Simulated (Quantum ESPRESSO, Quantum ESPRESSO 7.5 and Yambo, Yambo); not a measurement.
# Beyond one shot: CaF2 (Fluorite)

How far does self-consistency move the gap of CaF2 (Fluorite)?

Calculated with Quantum ESPRESSO 7.5 and Yambo 5.3.0; PBE and many-body steps on it, plane waves.

Report form: the programs' logs are mostly left out.

## 1. The starting structure

Symmetry: Fm-3m, No. 225, cubic system. Conventional cell: a = 5.462 Å, b = 5.462 Å, c = 5.462 Å, α = 90.00°, β = 90.00°, γ = 90.00°. Ca has 8 F at 2.37 Å nearest. Nearest to F lie 4 Ca at 2.37 Å. Farther neighbours and most contacts between anions are not listed.

Structure file:

```cif
data_structure
_symmetry_space_group_name_H-M 'Fm-3m'
_symmetry_Int_Tables_number 225
_cell_length_a 5.4620
_cell_length_b 5.4620
_cell_length_c 5.4620
_cell_angle_alpha 90.000
_cell_angle_beta 90.000
_cell_angle_gamma 90.000
_cell_volume 162.95
loop_
_atom_site_label
_atom_site_type_symbol
_atom_site_symmetry_multiplicity
_atom_site_Wyckoff_symbol
_atom_site_fract_x
_atom_site_fract_y
_atom_site_fract_z
_atom_site_occupancy
Ca1 Ca 4 a 0.00000 0.00000 0.00000 1
F1 F 8 c 0.25000 0.75000 0.75000 1
```

The cell and positions come from the Crystallography Open Database and are kept as given unless a step says otherwise.

## 2. Empty states on the mesh, 4×4×4 mesh, 141 bands

This step: Quantum ESPRESSO 7.5; DFT, PBE, plane waves, norm-conserving pseudopotentials.

The sums over transitions need many empty states on a uniform mesh; this step solves for them.

The input, pw.in:

```
&control
  calculation = 'nscf'
  prefix = 'x'
  outdir = 'o'
  pseudo_dir = 'pseudo'
/
&system
  ibrav = 0
  nat = 3
  ntyp = 2
  ecutwfc = 72.0
  nbnd = 141
  force_symmorphic = .true.
/
&electrons
  conv_thr = 1e-9
  electron_maxstep = 80
  diago_full_acc = .true.
  diago_thr_init = 5e-6
/
ATOMIC_SPECIES
  Ca 40.078 Ca.upf
  F 18.998 F.upf
CELL_PARAMETERS angstrom
  0.0000000000 2.7310000000 2.7310000000
  2.7310000000 0.0000000000 2.7310000000
  2.7310000000 2.7310000000 -0.0000000000
ATOMIC_POSITIONS crystal
  Ca 0.0000000000 0.0000000000 0.0000000000
  F 0.2500000000 0.2500000000 0.2500000000
  F 0.7500000000 0.7500000000 0.7500000000
K_POINTS automatic
  4 4 4 0 0 0
```

Command:

```sh
OMP_NUM_THREADS=1 mpirun -n 8 pw.x -nk 4 -in pw.in > pw.out
```

It took 7.7 s on 8 MPI ranks of Arm Neoverse N1, shared host; peak memory 0.5 GiB.

This step gave:

```
gap                                                           : 7.332 eV
k of the valence top                                          : 0, -0.5, -0.5
k of the conduction bottom                                    : 0, 0, 0
least direct gap                                              : 7.585 eV
k points computed                                             : 8
lowest point of the top converged band, above the valence top : 118.2156 eV
```

On this mesh the gap is 7.332 eV.

The density comes from a self-consistent run that is not shown.

## 3. Conversion and set-up

This step: Yambo 5.3.0; conversion and set-up on PBE, plane waves, norm-conserving pseudopotentials.

The states are converted to the many-body program's format and the q mesh is built.

Command:

```sh
(cd o/x.save; p2y > p2y.log; mv SAVE ../..); yambo > setup.log
```

## 4. G0W0

G0W0 replaces the xc potential by the self-energy, built once from these orbitals. Only a window of levels is corrected, while the sums run over the empty bands that the input names.

This step: G0W0 on PBE, plane waves, norm-conserving pseudopotentials.

The input, gw1.in:

```
HF_and_locXC
gw0
dyson
ppa
em1d
rim_cut
RandQpts= 1000000
RandGvec= 1 RL
EXXRLvcs= 72 Ry
VXCRLvcs= 288 Ry
Chimod= "HARTREE"
% BndsRnXp
 1 | 141 |
%
NGsBlkXp= 15 Ry
% LongDrXp
 1 | 1 | 1 |
%
% GbndRnge
 1 | 141 |
%
DysSolver= "n"
ExtendOut
PPAPntXp= 27.21138 eV
% QPkrange
 7 | 7 | 11 | 14 |
 1 | 1 | 11 | 14 |
%
```

Command:

```sh
OMP_NUM_THREADS=1 mpirun -n 8 yambo -F gw1.in -J gw1 -C gw1 > gw1.log
```

This step gave:

```yaml
g0w0_gap_on_the_points_computed: 10.29 eV
starting_gap_on_the_mesh: 7.332 eV
k_of_the_valence_top: 0, -0.5, -0.5
k_of_the_conduction_bottom: 0, 0, 0
least_direct_g0w0_gap_on_the_computed_points: 10.62 eV
z_at_the_valence_top: 0.8131
z_at_the_conduction_bottom: 0.8898
```

The gap on the mesh goes from 7.33 eV to 10.29 eV, a correction of +2.96 eV.

## 5. evGW0, cycle 1

This step: evGW0 on PBE, plane waves, norm-conserving pseudopotentials.

gw3.in, as its differences from gw1.in of step 4:

```diff
@@ -25,4 +25,4 @@
 % QPkrange
- 7 | 7 | 11 | 14 |
- 1 | 1 | 11 | 14 |
+ 1 | 8 | 7 | 17 |
 %
+GfnQPdb= "E < ./gw2/ndb.QP"
```

Command:

```sh
OMP_NUM_THREADS=1 mpirun -n 8 yambo -F gw3.in -J gw3,gw1_W -C gw3 > gw3.log
```

Numbers from this step:

```yaml
quasiparticle_gap_on_the_mesh: 10.62 eV
gap_of_the_density_functional_on_the_mesh: 7.332 eV
k_of_the_valence_top: 0, -0.5, -0.5
k_of_the_conduction_bottom: 0, 0, 0
least_direct_quasiparticle_gap_on_the_computed_points: 10.95 eV
z_at_the_valence_top: 0.8203
z_at_the_conduction_bottom: 0.9127
```

Against G0W0 in Yambo (4×4×4 mesh, 141 bands, screening to 204.1 eV, Godby-Needs plasmon pole), the gap moves by +0.326 eV.

The program's own table gives 10.876 eV, which is too large where the input levels are shifted: this version takes Σc at the unshifted level E₀, yet steps from the shifted one. The value above is the Newton step from E₀, E₀ + Z(Σc + Σx − Vxc), rebuilt from the printed columns.

## 6. evGW0, cycle 2

The corrected levels of the last cycle go back in.

gw4.in, as its differences from gw3.in of step 5:

```diff
@@ -27,2 +27,2 @@
 %
-GfnQPdb= "E < ./gw2/ndb.QP"
+GfnQPdb= "E < ./gw3_fix/ndb.QP"
```

Command:

```sh
OMP_NUM_THREADS=1 mpirun -n 8 yambo -F gw4.in -J gw4,gw1_W -C gw4 > gw4.log
```

This step gave:

```
quasiparticle gap on the mesh                         : 10.65 eV
gap of the density functional on the mesh             : 7.332 eV
k of the valence top                                  : 0, -0.5, -0.5
k of the conduction bottom                            : 0, 0, 0
least direct quasiparticle gap on the computed points : 10.99 eV
```

Against the cycle before, the gap moves by +0.036 eV.

The program's own table gives 10.932 eV, which is too large where the input levels are shifted: this version takes Σc at the unshifted level E₀, yet steps from the shifted one. The value above is the Newton step from E₀, E₀ + Z(Σc + Σx − Vxc), rebuilt from the printed columns.

## 7. evGW0, cycle 3

gw5.in, as its differences from gw4.in of step 6:

```diff
@@ -27,2 +27,2 @@
 %
-GfnQPdb= "E < ./gw3_fix/ndb.QP"
+GfnQPdb= "E < ./gw4_fix/ndb.QP"
```

Command:

```sh
OMP_NUM_THREADS=1 mpirun -n 8 yambo -F gw5.in -J gw5,gw1_W -C gw5 > gw5.log
```

This step gave:

```
quasiparticle gap on the mesh                         : 10.66 eV
gap of the density functional on the mesh             : 7.332 eV
k of the valence top                                  : 0, -0.5, -0.5
k of the conduction bottom                            : 0, 0, 0
least direct quasiparticle gap on the computed points : 10.99 eV
```

Against the cycle before, the gap moves by +0.004 eV.

The program's own table gives 10.938 eV, which is too large where the input levels are shifted: this version takes Σc at the unshifted level E₀, yet steps from the shifted one. The value above is the Newton step from E₀, E₀ + Z(Σc + Σx − Vxc), rebuilt from the printed columns.

## 8. evGW, cycle 1

This step: evGW on PBE, plane waves, norm-conserving pseudopotentials.

gw6.in, as its differences from gw5.in of step 7:

```diff
@@ -27,2 +27,3 @@
 %
-GfnQPdb= "E < ./gw4_fix/ndb.QP"
+GfnQPdb= "E < ./gw2/ndb.QP"
+XfnQPdb= "E < ./gw2/ndb.QP"
```

Command:

```sh
OMP_NUM_THREADS=1 mpirun -n 8 yambo -F gw6.in -J gw6 -C gw6 > gw6.log
```

This step gave:

| Property | Result |
| --- | --- |
| quasiparticle gap on the mesh | 11.83 eV |
| gap of the density functional on the mesh | 7.332 eV |
| k of the valence top | 0, -0.5, -0.5 |
| k of the conduction bottom | 0, 0, 0 |
| least direct quasiparticle gap on the computed points | 12.17 eV |

Against G0W0 in Yambo (4×4×4 mesh, 141 bands, screening to 204.1 eV, Godby-Needs plasmon pole), the gap moves by +1.543 eV.

The program's own table gives 12.026 eV, which is too large where the input levels are shifted: this version takes Σc at the unshifted level E₀, yet steps from the shifted one. The value above is the Newton step from E₀, E₀ + Z(Σc + Σx − Vxc), rebuilt from the printed columns.

## 9. evGW, cycle 2

gw7.in, as its differences from gw6.in of step 8:

```diff
@@ -27,3 +27,3 @@
 %
-GfnQPdb= "E < ./gw2/ndb.QP"
-XfnQPdb= "E < ./gw2/ndb.QP"
+GfnQPdb= "E < ./gw6_fix/ndb.QP"
+XfnQPdb= "E < ./gw6_fix/ndb.QP"
```

Command:

```sh
OMP_NUM_THREADS=1 mpirun -n 8 yambo -F gw7.in -J gw7 -C gw7 > gw7.log
```

Numbers from this step:

```yaml
quasiparticle_gap_on_the_mesh: 12.26 eV
gap_of_the_density_functional_on_the_mesh: 7.332 eV
k_of_the_valence_top: 0, -0.5, -0.5
k_of_the_conduction_bottom: 0, 0, 0
least_direct_quasiparticle_gap_on_the_computed_points: 12.60 eV
```

Against the cycle before, the gap moves by +0.430 eV.

The program's own table gives 12.511 eV, which is too large where the input levels are shifted: this version takes Σc at the unshifted level E₀, yet steps from the shifted one. The value above is the Newton step from E₀, E₀ + Z(Σc + Σx − Vxc), rebuilt from the printed columns.

## 10. evGW, cycle 3

gw8.in, as its differences from gw7.in of step 9:

```diff
@@ -27,3 +27,3 @@
 %
-GfnQPdb= "E < ./gw6_fix/ndb.QP"
-XfnQPdb= "E < ./gw6_fix/ndb.QP"
+GfnQPdb= "E < ./gw7_fix/ndb.QP"
+XfnQPdb= "E < ./gw7_fix/ndb.QP"
```

Command:

```sh
OMP_NUM_THREADS=1 mpirun -n 8 yambo -F gw8.in -J gw8 -C gw8 > gw8.log
```

This step gave:

* quasiparticle gap on the mesh: 12.36 eV
* gap of the density functional on the mesh: 7.332 eV
* k of the valence top: 0, -0.5, -0.5
* k of the conduction bottom: 0, 0, 0
* least direct quasiparticle gap on the computed points: 12.69 eV

Against the cycle before, the gap moves by +0.096 eV.

The program's own table gives 12.621 eV, which is too large where the input levels are shifted: this version takes Σc at the unshifted level E₀, yet steps from the shifted one. The value above is the Newton step from E₀, E₀ + Z(Σc + Σx − Vxc), rebuilt from the printed columns.

## 11. evGW, cycle 4

gw9.in, as its differences from gw8.in of step 10:

```diff
@@ -27,3 +27,3 @@
 %
-GfnQPdb= "E < ./gw7_fix/ndb.QP"
-XfnQPdb= "E < ./gw7_fix/ndb.QP"
+GfnQPdb= "E < ./gw8_fix/ndb.QP"
+XfnQPdb= "E < ./gw8_fix/ndb.QP"
```

Command:

```sh
OMP_NUM_THREADS=1 mpirun -n 8 yambo -F gw9.in -J gw9 -C gw9 > gw9.log
```

Numbers from this step:

```
quasiparticle gap on the mesh                         : 12.38 eV
gap of the density functional on the mesh             : 7.332 eV
k of the valence top                                  : 0, -0.5, -0.5
k of the conduction bottom                            : 0, 0, 0
least direct quasiparticle gap on the computed points : 12.71 eV
```

Against the cycle before, the gap moves by +0.020 eV.

The program's own table gives 12.644 eV, which is too large where the input levels are shifted: this version takes Σc at the unshifted level E₀, yet steps from the shifted one. The value above is the Newton step from E₀, E₀ + Z(Σc + Σx − Vxc), rebuilt from the printed columns.

## 12. Side by side

```
           run   mesh  bands  screening cutoff (eV)  DFT gap (eV)  gap on the mesh (eV)  direct (eV)
          G0W0  4×4×4    141                  204.1         7.332                10.291       10.615
evGW0, cycle 1  4×4×4    141                  204.1         7.332                10.618       10.950
evGW0, cycle 2  4×4×4    141                  204.1         7.332                10.653       10.987
evGW0, cycle 3  4×4×4    141                  204.1         7.332                10.657       10.991
 evGW, cycle 1  4×4×4    141                  204.1         7.332                11.835       12.167
 evGW, cycle 2  4×4×4    141                  204.1         7.332                12.264       12.598
 evGW, cycle 3  4×4×4    141                  204.1         7.332                12.360       12.694
 evGW, cycle 4  4×4×4    141                  204.1         7.332                12.381       12.715
```

## 13. Results

```json
{"G0W0": "10.291 eV", "evGW0, cycle 1": "10.618 eV", "evGW0, cycle 2": "10.653 eV", "evGW0, cycle 3": "10.657 eV", "evGW, cycle 1": "11.835 eV", "evGW, cycle 2": "12.264 eV", "evGW, cycle 3": "12.360 eV", "evGW, cycle 4": "12.381 eV", "known limits": "not at the basis limit; coarse k mesh"}
```

**Reading.** evGW0 ends at 10.66 eV, +0.37 eV from G0W0, after 3 cycles; the last moved the gap by 0.004 eV. evGW ends at 12.38 eV, +2.09 eV from G0W0, after 4 cycles; the last moved the gap by 0.020 eV. Bands and cutoff are finite, so the gap is not at the basis limit. The miss can reach some tenths of an eV and take either sign; the mesh is an error of its own. The 4×4×4 mesh is coarse for this cell, which bears on the long-range parts of exchange and screening.

[Paths, hosts, dates, memory and timing lines, banners, echoed tables and standing remarks are left out of the program output.]

[Logs are printed without paths, hosts, clocks, repeated set-up lines and the standing remarks that a program may print on its own settings, such as how far it seeks lower states.]

[Runs of the session that timed out or met a known fault of the program may be left out.]

[Hosts, paths, dates, database ids (printed as entryN), source tags and the programs' standing remarks are cut or masked in the printed files.]
